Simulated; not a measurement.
## B2O3 (Cmc2_1): V_O (site 1), q = +2

Wanted: the geometry of V_O (site 1) at charge +2 in B2O3 (Cmc2_1), and the states that it brings. We take a cell of 80 host atoms with 1 O taken out.

Program: an electronic-structure code. Level of theory: plane-wave PAW DFT, PBEsol; relaxation and single points of a defect supercell at fixed charge in a uniform background. Results are calculated unless marked as measured.

## 1. The structure

The cell holds 79 atoms: 32 B and 47 O. Its edges and angles: a = 9.090 Å, b = 9.090 Å, c = 8.269 Å, α = 90.0°, β = 90.0°, γ = 61.2°. It derives from B2O3 (space group Cmc2_1). Nearest the centre at fractional (0.622, 0.378, 0.500): B72 at 1.38 Å, B12 at 1.38 Å, O49 at 2.37 Å, O48 at 2.37 Å, O9 at 2.41 Å, O67 at 2.41 Å, O17 at 2.44 Å, O79 at 2.44 Å. The cell carries charge +2.

Known beforehand: the electronic dielectric constant, (3.12, 2.97, 3.02), and the static one, (6.32, 6.24, 6.26), computed on the host (DFPT, PBEsol).

The cell's shortest repeat is 8.3 Å.

## 2. Relaxing the atoms, PBEsol

Each atom starts 0.05 Å or so off its site in a random direction: a symmetric start keeps its symmetry, and would miss off-centre moves and Jahn–Teller distortions. Forces are taken at one point at (¼, ¼, ¼). The cell holds 2 electrons fewer than the neutral one, with a uniform background that keeps it neutral on the whole.

Input file qp2.relax/input.yaml:

```yaml
crystal:
  lattice:
    - [7.82613652, -4.62425029, 0.0]
    - [7.82613652, 4.62425029, 0.0]
    - [0.0, 0.0, 8.26881044]
  atoms:
    - { symbol: B, position: [0.00316275, 0.16197423, 0.2838455] }
    - { symbol: B, position: [0.49683725, 0.33802577, 0.0338455] }
    - { symbol: B, position: [0.16197423, 0.00316275, 0.0338455] }
    - { symbol: B, position: [0.33802577, 0.49683725, 0.2838455] }
    - { symbol: O, position: [0.37759302, 0.12240698, 0.25000543] }
    - { symbol: O, position: [0.12240698, 0.37759302, 5.43e-06] }
    - { symbol: O, position: [0.4604434, 0.33015121, 0.20930228] }
    - { symbol: O, position: [0.0395566, 0.16984879, 0.45930228] }
    - { symbol: O, position: [0.33015121, 0.4604434, 0.45930228] }
    - { symbol: O, position: [0.16984879, 0.0395566, 0.20930228] }
    - { symbol: B, position: [0.00316275, 0.16197423, 0.7838455] }
    - { symbol: B, position: [0.49683725, 0.33802577, 0.5338455] }
    - { symbol: B, position: [0.16197423, 0.00316275, 0.5338455] }
    - { symbol: B, position: [0.33802577, 0.49683725, 0.7838455] }
    - { symbol: O, position: [0.37759302, 0.12240698, 0.75000543] }
    - { symbol: O, position: [0.12240698, 0.37759302, 0.50000543] }
    - { symbol: O, position: [0.4604434, 0.33015121, 0.70930228] }
    - { symbol: O, position: [0.0395566, 0.16984879, 0.95930228] }
    - { symbol: O, position: [0.33015121, 0.4604434, 0.95930228] }
    - { symbol: O, position: [0.16984879, 0.0395566, 0.70930228] }
    - { symbol: B, position: [0.00316275, 0.66197423, 0.2838455] }
    - { symbol: B, position: [0.49683725, 0.83802577, 0.0338455] }
    - { symbol: B, position: [0.16197423, 0.50316275, 0.0338455] }
    - { symbol: B, position: [0.33802577, 0.99683725, 0.2838455] }
    - { symbol: O, position: [0.37759302, 0.62240698, 0.25000543] }
    - { symbol: O, position: [0.12240698, 0.87759302, 5.43e-06] }
    - { symbol: O, position: [0.4604434, 0.83015121, 0.20930228] }
    - { symbol: O, position: [0.0395566, 0.66984879, 0.45930228] }
    - { symbol: O, position: [0.33015121, 0.9604434, 0.45930228] }
    - { symbol: O, position: [0.16984879, 0.5395566, 0.20930228] }
    - { symbol: B, position: [0.00316275, 0.66197423, 0.7838455] }
    - { symbol: B, position: [0.49683725, 0.83802577, 0.5338455] }
    - { symbol: B, position: [0.16197423, 0.50316275, 0.5338455] }
    - { symbol: B, position: [0.33802577, 0.99683725, 0.7838455] }
    - { symbol: O, position: [0.37759302, 0.62240698, 0.75000543] }
    - { symbol: O, position: [0.12240698, 0.87759302, 0.50000543] }
    - { symbol: O, position: [0.4604434, 0.83015121, 0.70930228] }
    - { symbol: O, position: [0.0395566, 0.66984879, 0.95930228] }
    - { symbol: O, position: [0.33015121, 0.9604434, 0.95930228] }
    - { symbol: O, position: [0.16984879, 0.5395566, 0.70930228] }
    - { symbol: B, position: [0.50316275, 0.16197423, 0.2838455] }
    - { symbol: B, position: [0.99683725, 0.33802577, 0.0338455] }
    - { symbol: B, position: [0.66197423, 0.00316275, 0.0338455] }
    - { symbol: B, position: [0.83802577, 0.49683725, 0.2838455] }
    - { symbol: O, position: [0.87759302, 0.12240698, 0.25000543] }
    - { symbol: O, position: [0.62240698, 0.37759302, 5.43e-06] }
    - { symbol: O, position: [0.9604434, 0.33015121, 0.20930228] }
    - { symbol: O, position: [0.5395566, 0.16984879, 0.45930228] }
    - { symbol: O, position: [0.83015121, 0.4604434, 0.45930228] }
    - { symbol: O, position: [0.66984879, 0.0395566, 0.20930228] }
    - { symbol: B, position: [0.50316275, 0.16197423, 0.7838455] }
    - { symbol: B, position: [0.99683725, 0.33802577, 0.5338455] }
    - { symbol: B, position: [0.66197423, 0.00316275, 0.5338455] }
    - { symbol: B, position: [0.83802577, 0.49683725, 0.7838455] }
    - { symbol: O, position: [0.87759302, 0.12240698, 0.75000543] }
    - { symbol: O, position: [0.9604434, 0.33015121, 0.70930228] }
    - { symbol: O, position: [0.5395566, 0.16984879, 0.95930228] }
    - { symbol: O, position: [0.83015121, 0.4604434, 0.95930228] }
    - { symbol: O, position: [0.66984879, 0.0395566, 0.70930228] }
    - { symbol: B, position: [0.50316275, 0.66197423, 0.2838455] }
    - { symbol: B, position: [0.99683725, 0.83802577, 0.0338455] }
    - { symbol: B, position: [0.66197423, 0.50316275, 0.0338455] }
    - { symbol: B, position: [0.83802577, 0.99683725, 0.2838455] }
    - { symbol: O, position: [0.87759302, 0.62240698, 0.25000543] }
    - { symbol: O, position: [0.62240698, 0.87759302, 5.43e-06] }
    - { symbol: O, position: [0.9604434, 0.83015121, 0.20930228] }
    - { symbol: O, position: [0.5395566, 0.66984879, 0.45930228] }
    - { symbol: O, position: [0.83015121, 0.9604434, 0.45930228] }
    - { symbol: O, position: [0.66984879, 0.5395566, 0.20930228] }
    - { symbol: B, position: [0.50316275, 0.66197423, 0.7838455] }
    - { symbol: B, position: [0.99683725, 0.83802577, 0.5338455] }
    - { symbol: B, position: [0.66197423, 0.50316275, 0.5338455] }
    - { symbol: B, position: [0.83802577, 0.99683725, 0.7838455] }
    - { symbol: O, position: [0.87759302, 0.62240698, 0.75000543] }
    - { symbol: O, position: [0.62240698, 0.87759302, 0.50000543] }
    - { symbol: O, position: [0.9604434, 0.83015121, 0.70930228] }
    - { symbol: O, position: [0.5395566, 0.66984879, 0.95930228] }
    - { symbol: O, position: [0.83015121, 0.9604434, 0.95930228] }
    - { symbol: O, position: [0.66984879, 0.5395566, 0.70930228] }
  host:
    repeats: [2, 2, 2]
    atoms:
      - { symbol: B, position: [0.0063255, 0.32394845, 0.567691] }
      - { symbol: B, position: [0.9936745, 0.67605155, 0.067691] }
      # ... 8 more atoms of the perfect host
total_charge: 2
basis:
  ecutwfc: 420
  xc_grid: 2
hamiltonian:
  xc: pbesol
kpoints:
  mp_grid: { grid: [1, 1, 1], shift: [0.25, 0.25, 0.25] }
scf:
  occupations: { method: fixed }
  max_iter: 80
output:
  forces: true
  charged_corrections:
    epsilon: [3.12, 2.97, 3.02]
    static_epsilon: [6.32, 6.24, 6.26]
    defect_position: [0.622559, 0.377441, 0.500093]
relax:
  f_tol: 0.03
  max_steps: 80
  random_displacement: { amplitude: 0.05, seed: 54 }
checkpoint:
  write: "../qp2.relax.run"
  compress: false
  write_wavefunctions: true
  write_every: 100000
```

Launch:

```console
$ dft run input.yaml --threads 2 --pin off --max-ram 3768MiB --backend cpu --events-out ev --progress --plain --runs-dir out
```

Numbers of over 12 decimals in the logs are rounded to 6 here.

What it wrote:

```text
[... repeated set-up lines and file paths are left out, and long positions are rounded to six places ...]
Engine: dft, aarch64-unknown-linux-gnu
Pseudopotentials: kind: paw
Pseudopotential: B, paw, valence charge 3, recommended cutoff 420 eV (normal), B.paw
Pseudopotential: O, paw, valence charge 6, recommended cutoff 420 eV (normal), O.paw
Functional definition: PBEsol
  exchange = pbesol_x
  correlation = pbesol_c
Crystal: 79 atoms, lattice volume = 598.497 Å³
Basis set: ecut = 420 eV, 11727 PW (Γ), exchange–correlation on 128×128×120 points (8 copies of the dense FFT grid, shifted against one another)
Bands: 267, of which v1, the nominal top of the filled ones, is band 188 counted from 1 (187 counted from 0)
Symmetry: 1 space group operations
k-points: 1
Non-local potential: B, projectors of the file, l = 0: 2, l = 1: 2, l = 2: 1
Non-local potential: O, projectors of the file, l = 0: 2, l = 1: 2, l = 2: 1
PAW form: soft (Blöchl's): semilocal exchange-correlation on the pseudo side does not see the compensation charge
PAW frozen core: B, regenerated for the run's functional, and the local potential with it (the file was generated under x = pbe(κ = 0.804, μ = 0.219515), c = pbe(β = 0.066725))
PAW frozen core: O, regenerated for the run's functional, and the local potential with it (the file was generated under x = pbe(κ = 0.804, μ = 0.219515), c = pbe(β = 0.066725))
PAW one-centre angular grid: B, 110 points (default); XC on 64 Gauss nodes
PAW one-centre angular grid: O, 110 points (default); XC on 64 Gauss nodes
Initial density: superposition of atomic densities (neutral atoms scaled as one to the charged cell's electrons: chi_scale 0, normalization atom), corrected by the library's trained network
Initial wavefunctions: pseudopotential atomic-orbital guess
Functional: x = pbesol(κ = 0.804, μ = 0.123457), c = pbesol(β = 0.046)
SCF iter   1: F=—  HF=-31325.769438 eV  |F-HF|=—  |Δ(HF+E_count)|=         —  Δρ=1.60e-2  dr2=5.43e0  ethr=1.77e-3  ⟨swp⟩=5.0  Hψ=869  notcnv=0  defer=77
preconditioner: auto → Resta (q_TF=auto, 2.525 Å⁻¹)  ε∞=3.4  [insulator: Δε(μ)=1.411 eV  Ē_g=19.145 eV  n_scr=158 (ndim 8)  ℏωp=29.4 eV  f_vac=0.043  ε∞_Penn≈3.4]
SCF iter   2: F=—  HF=-31324.535909 eV  |F-HF|=—  |Δ(HF+E_count)|=    1.23e0  Δρ=7.20e-3  dr2=3.48e-1  ethr=1.44e-3  ⟨swp⟩=3.0  Hψ=279  notcnv=0  defer=77
SCF iter   3: F=—  HF=-31324.479886 eV  |F-HF|=—  |Δ(HF+E_count)|=   5.60e-2  Δρ=5.13e-3  dr2=1.63e-1  ethr=9.24e-5  ⟨swp⟩=2.0  Hψ=342  notcnv=0  defer=77
SCF iter   4: F=—  HF=-31324.471415 eV  |F-HF|=—  |Δ(HF+E_count)|=   8.47e-3  Δρ=3.33e-3  dr2=1.26e-1  ethr=4.33e-5  ⟨swp⟩=2.0  Hψ=341  notcnv=0  defer=77
SCF iter   5: F=—  HF=-31324.475303 eV  |F-HF|=—  |Δ(HF+E_count)|=   3.89e-3  Δρ=1.50e-2  dr2=3.10e0  ethr=3.35e-5  ⟨swp⟩=2.0  Hψ=279  notcnv=0  defer=77  recentre
SCF iter   6: F=—  HF=-31324.458184 eV  |F-HF|=—  |Δ(HF+E_count)|=   1.71e-2  Δρ=1.43e-3  dr2=1.93e-2  ethr=3.35e-5  ⟨swp⟩=2.0  Hψ=193  notcnv=0  defer=77
SCF iter   7: F=—  HF=-31324.462721 eV  |F-HF|=—  |Δ(HF+E_count)|=   4.54e-3  Δρ=2.09e-3  dr2=7.89e-2  ethr=5.14e-6  ⟨swp⟩=2.0  Hψ=333  notcnv=0  defer=77
SCF iter   8: F=—  HF=-31324.458353 eV  |F-HF|=—  |Δ(HF+E_count)|=   4.37e-3  Δρ=1.21e-3  dr2=9.96e-3  ethr=5.14e-6  ⟨swp⟩=2.0  Hψ=194  notcnv=0  defer=77
SCF iter   9: F=—  HF=-31324.458497 eV  |F-HF|=—  |Δ(HF+E_count)|=   1.44e-4  Δρ=1.12e-3  dr2=1.93e-2  ethr=2.65e-6  ⟨swp⟩=1.0  Hψ=192  notcnv=0  defer=77
SCF iter  10: F=—  HF=-31324.458089 eV  |F-HF|=—  |Δ(HF+E_count)|=   4.09e-4  Δρ=8.91e-4  dr2=1.10e-2  ethr=2.65e-6  ⟨swp⟩=1.0  Hψ=192  notcnv=0  defer=77
SCF iter  11: F=—  HF=-31324.457699 eV  |F-HF|=—  |Δ(HF+E_count)|=   3.89e-4  Δρ=6.35e-4  dr2=4.73e-3  ethr=2.65e-6  ⟨swp⟩=1.0  Hψ=192  notcnv=0  defer=77
SCF iter  12: F=—  HF=-31324.457528 eV  |F-HF|=—  |Δ(HF+E_count)|=   1.71e-4  Δρ=4.65e-4  dr2=2.54e-3  ethr=1.26e-6  ⟨swp⟩=1.0  Hψ=192  notcnv=0  defer=77
SCF iter  13: F=—  HF=-31324.457357 eV  |F-HF|=—  |Δ(HF+E_count)|=   1.71e-4  Δρ=1.58e-4  dr2=2.30e-4  ethr=6.75e-7  ⟨swp⟩=1.0  Hψ=192  notcnv=0  defer=77
SCF iter  14: F=—  HF=-31324.457350 eV  |F-HF|=—  |Δ(HF+E_count)|=   7.07e-6  Δρ=6.35e-5  dr2=5.08e-5  ethr=6.12e-8  ⟨swp⟩=2.0  Hψ=196  notcnv=0  defer=77
SCF iter  15: F=-31324.457343 eV  HF=-31324.457347 eV  |F-HF|=4.07e-6  |Δ(HF+E_count)|=   2.85e-6  Δρ=2.14e-5  dr2=5.21e-6  ethr=5.98e-9  ⟨swp⟩=3.0  Hψ=603  notcnv=0
SCF 1 converged in 15 iterations: F = -31324.457343 eV  dr2 = 5.21e-6
  greatest PAW one-centre occupation: 0.867 electrons in one spin orbital (limit 2), on the O atom at site 35 (counted from 0), in its partial waves of l = 0
relax step   1: F+E_penalty+E_count = -31324.45734297 eV  Δ(F+E_penalty+E_count) = +0.000e0 eV  max|allowed force component| = 4.630e0 eV/Å  Δτ_max = 0.0000 Å  (15 SCF iters, dr2 threshold 2.25e-5 eV, accepted)
[... the SCF cycles and remarks between the steps are left out from here to the last step ...]
relax step   2: F+E_penalty+E_count = -31328.61563794 eV  Δ(F+E_penalty+E_count) = -4.158e0 eV  max|allowed force component| = 4.994e0 eV/Å  Δτ_max = 0.1692 Å  (6 SCF iters, dr2 threshold 1.00e-4 eV, accepted)
relax step   3: F+E_penalty+E_count = -31331.79785193 eV  Δ(F+E_penalty+E_count) = -3.182e0 eV  max|allowed force component| = 2.365e0 eV/Å  Δτ_max = 0.1915 Å  (6 SCF iters, dr2 threshold 1.00e-4 eV, accepted)
relax step   4: F+E_penalty+E_count = -31332.43405832 eV  Δ(F+E_penalty+E_count) = -6.362e-1 eV  max|allowed force component| = 4.969e-1 eV/Å  Δτ_max = 0.1599 Å  (6 SCF iters, dr2 threshold 1.00e-4 eV, accepted)
relax step   5: F+E_penalty+E_count = -31332.48394247 eV  Δ(F+E_penalty+E_count) = -4.988e-2 eV  max|allowed force component| = 1.478e-1 eV/Å  Δτ_max = 0.0425 Å  (5 SCF iters, dr2 threshold 1.54e-5 eV, accepted)
relax step   6: F+E_penalty+E_count = -31332.49185499 eV  Δ(F+E_penalty+E_count) = -7.913e-3 eV  max|allowed force component| = 3.351e-2 eV/Å  Δτ_max = 0.0155 Å  (6 SCF iters, dr2 threshold 1.37e-6 eV, accepted)
SCF iter   1: F=—  HF=-31332.491816 eV  |F-HF|=—  |Δ(HF+E_count)|=         —  Δρ=3.79e-4  dr2=4.25e-4  ethr=1.02e-6  ⟨swp⟩=4.0  Hψ=523  notcnv=0  defer=77
SCF iter   2: F=—  HF=-31332.491710 eV  |F-HF|=—  |Δ(HF+E_count)|=   1.06e-4  Δρ=1.96e-4  dr2=1.11e-4  ethr=1.13e-7  ⟨swp⟩=2.0  Hψ=409  notcnv=0  defer=77
SCF iter   3: F=—  HF=-31332.491677 eV  |F-HF|=—  |Δ(HF+E_count)|=   3.34e-5  Δρ=4.41e-5  dr2=8.13e-6  ethr=2.94e-8  ⟨swp⟩=2.0  Hψ=333  notcnv=0  defer=75
SCF iter   4: F=—  HF=-31332.492183 eV  |F-HF|=—  |Δ(HF+E_count)|=   5.05e-4  Δρ=1.24e-5  dr2=6.93e-7  ethr=2.16e-9  ⟨swp⟩=2.0  Hψ=380  notcnv=0  defer=75
SCF iter   5: F=-31332.492183 eV  HF=-31332.492183 eV  |F-HF|=1.04e-8  |Δ(HF+E_count)|=   6.17e-8  Δρ=3.56e-6  dr2=6.59e-8  ethr=2.66e-11  ⟨swp⟩=4.0  Hψ=781  notcnv=0
SCF 7 converged in 5 iterations: F = -31332.492183 eV  dr2 = 6.59e-8
relax step   7: F+E_penalty+E_count = -31332.49218257 eV  Δ(F+E_penalty+E_count) = -3.276e-4 eV  max|allowed force component| = 6.309e-3 eV/Å  Δτ_max = 0.0031 Å  (5 SCF iters, accepted)
NSCF: frozen V_eff on 1 k-points
the band table was solved once a step of the walk had ended and its energy, with any forces and stress, was formed, with the checks that follow a solve (1370 applications of the Hamiltonian). They found nothing against the state; [...]
SCF converged after 5 iterations
Free energy (F): -31332.492183 eV
Harris-Foulkes:  -31332.492183 eV  (|F-HF|=1.04e-8)
Internal energy: -31332.492183 eV  (E = F + TS)
E sigma→0 (E₀):  -31332.492183 eV
Fermi energy:    5.650247 eV
--- Per-component energies (eV) ---
  E_band       = -968.123896
  E_kinetic    = 9881.374565
  E_local      = -19766.399584  (includes V_loc(G=0)·N_el)
  E_nonlocal   = 2637.947817
  E_hartree    = 6838.687413
  E_xc         = -4418.162204
  E_vxc        = -5577.019244  (∫ρ·V_xc dr)
  E_paw        = -9623.566628  (= ΣΔE_a)
  E_vpaw       = -1821.515322  (= ΣTr[D̂ρ^β])
  E_aug_tail   = 0.120813  (compensation charges beyond the density's cutoff)
  E_ewald      = -16884.623656
  E_core_change = 2.129282  (= ΣΔE_core)
  E_smearing   = -0.000000  (= −TS)
  E_closure    = 0.000000  (closes the sum)
  E_deformation_potential = 30.084076  (in the stress; not in F)
  Σ components = -31332.492183   (vs F -31332.492183, Δ=0.00e0)
--- Forces (eV/Å), atoms counted from 1 ---
  atom   1  B     -0.00181099     0.00118332     0.00024884
  atom   2  B     -0.00099298    -0.00058888    -0.00124905
  [... 1 atom left out ...]
  atom   4  B     -0.00097240    -0.00028351    -0.00286024
  [... 4 atoms left out ...]
  atom   9  O     -0.00448967     0.00234705     0.00247035
  [... 2 atoms left out ...]
  atom  12  B     -0.00045399    -0.00476465     0.00039136
  [... 4 atoms left out ...]
  atom  17  O     -0.00241762     0.00194872    -0.00080109
  [... 30 atoms left out ...]
  atom  48  O     -0.00040627     0.00266948     0.00066258
  atom  49  O      0.00151827     0.00061249     0.00041812
  [... 10 atoms left out ...]
  atom  60  B      0.00212456     0.00079995    -0.00236083
  [... 6 atoms left out ...]
  atom  67  O      0.00243162     0.00125470     0.00147236
  [... 4 atoms left out ...]
  atom  72  B      0.00067908    -0.00114382     0.00074791
  [... 6 atoms left out ...]
  atom  79  O      0.00293072     0.00043468    -0.00095878
  max |Σ_I F_I| component: 1.02e-4 eV/Å
--- Charged-cell corrections in eV (Makov–Payne, q = +2.000 e, ε = [6.320, 6.240, 6.260]) ---
  F (periodic)     = -31332.492183  (uncorrected; the corrections below are reported, never added to it)
  E_corr1          = +1.557957  (monopole, q²α_M/2ε̄L, of the cell on which ε is isotropic)
  F Makov-Payne    = -31330.934225  (F + E_corr1; no measured alignment; for a localised charge, not one spread in a band: unchecked)
  no potential alignment in this run, which stands beside a crystal: run the host's input off dft write-host-input, and read the two finished runs by dft place-levels (neither reads a slab, a wire or a sheet, whose cell leaves a vacuum)
--- Band table (eV) ---
  k-point 0: bands = ["-16.4131", "-16.2030", "-15.7305", "-15.5457", [... 259 left out ...] "19.0626", "19.1115", "19.1842", "19.2724"]
--- Relaxed structure (7 steps of the walk, 7 accepted, 0 SCFs on fresh bases) ---
  F+E_penalty+E_count = -31332.49218257 eV   max|allowed force component| = 6.309e-3 eV/Å
  atoms:
    - { symbol: B, position: [0.003461, 0.161492, 0.285097] }
    - { symbol: B, position: [0.497955, 0.338094, 0.030552] }
    [... 1 atom left out ...]
    - { symbol: B, position: [0.338587, 0.495557, 0.279143] }
    [... 4 atoms left out ...]
    - { symbol: O, position: [0.330060, 0.458050, 0.460401] }
    [... 2 atoms left out ...]
    - { symbol: B, position: [0.447268, 0.316706, 0.540168] }
    [... 4 atoms left out ...]
    - { symbol: O, position: [0.457393, 0.326191, 0.705237] }
    [... 30 atoms left out ...]
    - { symbol: O, position: [0.543914, 0.171651, 0.457225] }
    - { symbol: O, position: [0.828483, 0.456219, 0.457214] }
    [... 10 atoms left out ...]
    - { symbol: B, position: [0.504600, 0.661553, 0.279135] }
    [... 6 atoms left out ...]
    - { symbol: O, position: [0.542104, 0.670083, 0.460393] }
    [... 4 atoms left out ...]
    - { symbol: B, position: [0.683438, 0.552842, 0.540157] }
    [... 6 atoms left out ...]
    - { symbol: O, position: [0.673945, 0.542762, 0.705227] }
```

It took 77 s on 2 threads of Arm Neoverse V2, shared host; peak memory 1.2 GiB; 2.5 min of CPU time.

The steps of the relaxation:

| step | energy less that of the first step (eV) | largest force component (eV/Å) |
| --- | --- | --- |
| 1 | 0.0000 | 4.6303 |
| 2 | -4.1583 | 4.9939 |
| 3 | -7.3405 | 2.3649 |
| 4 | -7.9767 | 0.4969 |
| 5 | -8.0266 | 0.1478 |
| 6 | -8.0345 | 0.0335 |
| 7 | -8.0348 | 0.0063 |

The atoms that moved most (Å, from the sites as typed, ahead of the random displacement, the mean shift of all atoms taken out):

| atom | dx | dy | dz | length |
| --- | --- | --- | --- | --- |
| B12 | -0.556 | 0.128 | 0.046 | 0.572 |
| B72 | 0.556 | 0.128 | 0.046 | 0.572 |
| B33 | -0.019 | 0.091 | 0.025 | 0.096 |
| B32 | 0.019 | 0.091 | 0.025 | 0.096 |
| B54 | 0.048 | -0.055 | 0.036 | 0.082 |
| B51 | -0.048 | -0.055 | 0.036 | 0.082 |
| B52 | 0.001 | -0.064 | 0.035 | 0.072 |
| B53 | -0.001 | -0.063 | 0.035 | 0.072 |

The largest force component ends at 0.0063 eV/Å, within the tolerance of 0.03 eV/Å. The energy fell by 8.03 eV, counted from the randomly displaced start.

Neighbours of the ideal centre at the end:

| atom | distance (Å) |
| --- | --- |
| B12 | 1.950 |
| B72 | 1.952 |
| O48 | 2.330 |
| O49 | 2.332 |
| O9 | 2.414 |
| O67 | 2.416 |
| O17 | 2.454 |
| O79 | 2.456 |

(Continued in part 2 of 2.)

[Logs are printed without paths, hosts, clocks, repeated set-up lines and the standing remarks that a program may print on its own settings, such as how far it seeks lower states.]

[Hosts, paths, dates, database ids (printed as entryN), source tags and the programs' standing remarks are cut or masked in the printed files.]

[A defect's name tells the site on which it was built; relaxed atoms can leave that site.]

[For some hosts the program warned that the k-mesh of the response run may be too coarse for force constants and the static dielectric constant; such warnings are not shown here.]
